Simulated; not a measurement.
**Magnetocrystalline anisotropy of EuAsPt**

Wanted: the anisotropy energy of EuAsPt on more than one mesh.

Main program and level: unnamed code; LDA with U = 6 eV on Eu f; plane-wave spin-polarised DFT, collinear, default PAW files, self-consistent single point.

Most raw output is cut from this account.

### 1. Set-up

The structure is tetragonal, space group I4_1md (No. 109). The conventional cell has a = 4.232 Å, b = 4.232 Å, c = 14.946 Å, α = 90.00°, β = 90.00°, γ = 90.00°. Eu has 6 As at 3.23 to 3.28 Å and 6 Pt at 3.24 to 3.27 Å nearest. Nearest to As lie 3 Pt at 2.46 to 2.47 Å and 6 Eu at 3.23 to 3.28 Å. Pt has 3 As at 2.46 to 2.47 Å and 6 Eu at 3.24 to 3.27 Å nearest. Farther neighbours are not listed.

### 2. The magnetic state

The anisotropy is taken about the ferromagnetic state from the start «ferro ++», the lowest with moments of 2 typed orders that finished (2 did not); other orders were not tried. Wavevectors q are in fractions of the reciprocal vectors of the smallest cell of the crystal, not of the conventional one.

input.yaml reads:

```yaml
crystal:
  lattice:
    - [-2.1158131556, 2.1158131556, 7.4732050028]
    - [2.1158131556, -2.1158131556, 7.4732050028]
    - [2.1158131556, 2.1158131556, -7.4732050028]
  atoms:
    - { symbol: Eu, position: [0.74953758, 0.74953758, 0.0], spin: 7.0 }
    - { symbol: Eu, position: [0.49953758, 0.99953758, 0.5], spin: 7.0 }
    - { symbol: As, position: [0.33150603, 0.33150603, 0.0] }
    - { symbol: As, position: [0.08150603, 0.58150603, 0.5] }
    - { symbol: Pt, position: [0.91603045, 0.41603045, 0.5] }
    - { symbol: Pt, position: [0.16603045, 0.16603045, 0.0] }
magnetization:
  spin_polarized: true
kpoints:
  mp_grid: { grid: [12, 12, 12] }
hamiltonian:
  xc: lda
  hubbard: { sites: [{ species: Eu, l: f, u_eff: 6.0 }] }
scf:
  occupations: { method: fermi_dirac, width: 0.1 }
  lower_state_search: "off"
checkpoint:
  write: ground.run
  compress: false
  write_wavefunctions: false
  write_every: 100000
```

On the command line:

```bash
> dft run input.yaml --threads 4 --pin off --max-ram 8192MiB --backend cpu --events-out ev --progress --plain --runs-dir out
```

Elapsed: 1.9 min, on 4 threads of Arm Neoverse V2, shared host; peak memory 2.4 GiB.

Site moment by atom:

```tsv
atom	site moment (μB)
Eu1	6.89
Eu2	6.89
As3	-0.02
As4	-0.02
Pt5	-0.03
Pt6	-0.03
```

### 3. Anisotropy on a 12×12×12 mesh

Without spin–orbit coupling the computed energy does not depend on the moments' direction. This run adds it in second variation and turns the moments along several directions.

input.yaml, the sections that differ from step 2:

```yaml
crystal:
  lattice:
    - [-2.1158131556, 2.1158131556, 7.4732050028]
    - [2.1158131556, -2.1158131556, 7.4732050028]
    - [2.1158131556, 2.1158131556, -7.4732050028]
  atoms:
    - { symbol: Eu, position: [0.74953758, 0.74953758, 0.0], spin: 6.9 }
    - { symbol: Eu, position: [0.49953758, 0.99953758, 0.5], spin: 6.9 }
    - { symbol: As, position: [0.33150603, 0.33150603, 0.0] }
    - { symbol: As, position: [0.08150603, 0.58150603, 0.5] }
    - { symbol: Pt, position: [0.91603045, 0.41603045, 0.5] }
    - { symbol: Pt, position: [0.16603045, 0.16603045, 0.0] }
output:
  eigenstates:
    nscf_kmesh: { grid: [12, 12, 12] }
    top_band: c150
    magnetocrystalline_anisotropy: {}
checkpoint:
  read: ground.run
# magnetization, kpoints, hamiltonian, scf: as in step 2
```

Run time: 9 min. Hardware: 4 threads; peak memory 4.9 GiB.

Numbers from this step:

```
free energy                     : -51174.4413 eV
magnetization                   : 13.98 μB
symmetry operations             : 8
final state                     : ferromagnetic
electrons in the Hubbard shells : 6.966, 6.966 electrons
kernel scale                    : 1.004
Goldstone residual              : 0.007024
uniaxial constants K1, K2       : 0.4206, 0.05117 meV
K1, K2 by tetrahedra            : 0.4924, 0.04852 meV
```

Force theorem, second variation; meV a cell from the first direction. Anisotropy, by row:

```tsv
x	y	z	energy (meV)	energy tetrahedra (meV)	beyond first order (meV)	spread (meV)	spread tetrahedra (meV)	on atom Eu1 (meV)	on atom Eu2 (meV)	on atom As3 (meV)	on atom As4 (meV)	on atom Pt5 (meV)
0	0	1	0	0	0.2959	0	0	0	0	0	0	0
-0.7071	0.7071	0	0.4644	0.5343	0.257	0.755	1.579	0.04271	0.04271	0.002534	0.002534	0.1754
-1	0	0	0.4792	0.5476	0.2548	0.744	1.562	0.01655	0.09378	-0.03379	0.03633	0.284
-0.5	0.5	0.7071	0.2213	0.2567	0.242	0.5343	1.093	0.01374	0.01374	0.00153	0.00153	0.08797
```

Energies count from the first direction. The columns «spread» are the scatter between sub-meshes. A cell here is the cell of the run, with 6 atoms. «Beyond first order» is the run's estimate of what its approximation leaves out. The last columns give the parts found on single atoms (the first five of 6), which need not add up to the whole.

The directions spread over 0.479 meV a cell, the easiest of those tried, (0.00, 0.00, 1.00), lying 0° from the conventional c axis. The largest of the run's measures of uncertainty (scatter between sub-meshes where computed, gap between the sums, terms beyond first order) is 1.58 meV.

### 4. Anisotropy on a 8×8×8 mesh

Differences of this size are sensitive to the sampling, so the pass is repeated on another mesh.

Changes to input.yaml since step 3:

```diff
@@ -24,3 +24,3 @@
   eigenstates:
-    nscf_kmesh: { grid: [12, 12, 12] }
+    nscf_kmesh: { grid: [8, 8, 8] }
     top_band: c150
```

Run time: 4.1 min. Hardware: 4 threads; peak memory 2.8 GiB.

Numbers from this step:

```
free energy                     : -51174.4413 eV
magnetization                   : 13.98 μB
symmetry operations             : 8
final state                     : ferromagnetic
electrons in the Hubbard shells : 6.966, 6.966 electrons
kernel scale                    : 1.004
Goldstone residual              : 0.007002
uniaxial constants K1, K2       : 0.3833, 0.04862 meV
K1, K2 by tetrahedra            : 0.4638, 0.04284 meV
```

Force theorem, second variation; meV a cell from the first direction. Anisotropy, by row:

```tsv
x	y	z	energy (meV)	energy tetrahedra (meV)	beyond first order (meV)	spread (meV)	spread tetrahedra (meV)	on atom Eu1 (meV)	on atom Eu2 (meV)	on atom As3 (meV)	on atom As4 (meV)	on atom Pt5 (meV)
0	0	1	0	0	0.2955	0	0	0	0	0	0	0
-0.7071	0.7071	0	0.424	0.5024	0.2572	1.887	3.367	0.03643	0.03643	0.001935	0.001935	0.1687
-1	0	0	0.4398	0.511	0.2549	1.91	3.197	0.006342	0.0926	-0.03493	0.03607	0.2688
-0.5	0.5	0.7071	0.2018	0.2416	0.2414	1.32	2.353	0.01099	0.01099	0.001286	0.001286	0.08454
```

The directions spread over 0.440 meV a cell, the easiest of those tried, (0.00, 0.00, 1.00), lying 0° from the conventional c axis. The largest of the run's measures of uncertainty (scatter between sub-meshes where computed, gap between the sums, terms beyond first order) is 3.37 meV.

### 5. Convergence

```tsv
mesh	range of energies (meV a cell)	easiest, from c (°)	time
8×8×8	0.440	0	4.1 min
12×12×12	0.479	0	9 min
```

### 6. What came out

```json
{"spread of the directions' energies": "0.479 meV a cell", "largest measure of uncertainty": "1.58 meV"}
```

In words: The easy direction is not determined: the directions spread over 0.479 meV a cell, while its error estimate, its scatter between sub-meshes or the gap between its two sums reaches 1.58 meV. Between the last two meshes the direction of the smeared sum stays and the size goes from 0.440 to 0.479 meV.

Caveats: The dipole–dipole energy is not included. The cell is a computed entry of a database, at its computed volume; whether it is the phase that this substance takes at low temperature was not checked, so the results belong to this structure alone. The program's own search for lower states was off in the run that this rests on. The 4f shell is half filled, so it carries no orbital moment to first order.

[Logs and program files are shortened in this print: banners, set-up blocks, solver, clock and traceback lines can be left out without a mark of their own.]

[Logs are printed without paths, hosts, clocks, repeated set-up lines and the standing remarks that a program may print on its own settings, such as how far it seeks lower states.]

[Hosts, paths, dates, database ids (printed as entryN), source tags and the programs' standing remarks are cut or masked in the printed files.]

[Where a cell is said to come from a database of computed structures, the database is the Materials Project.]
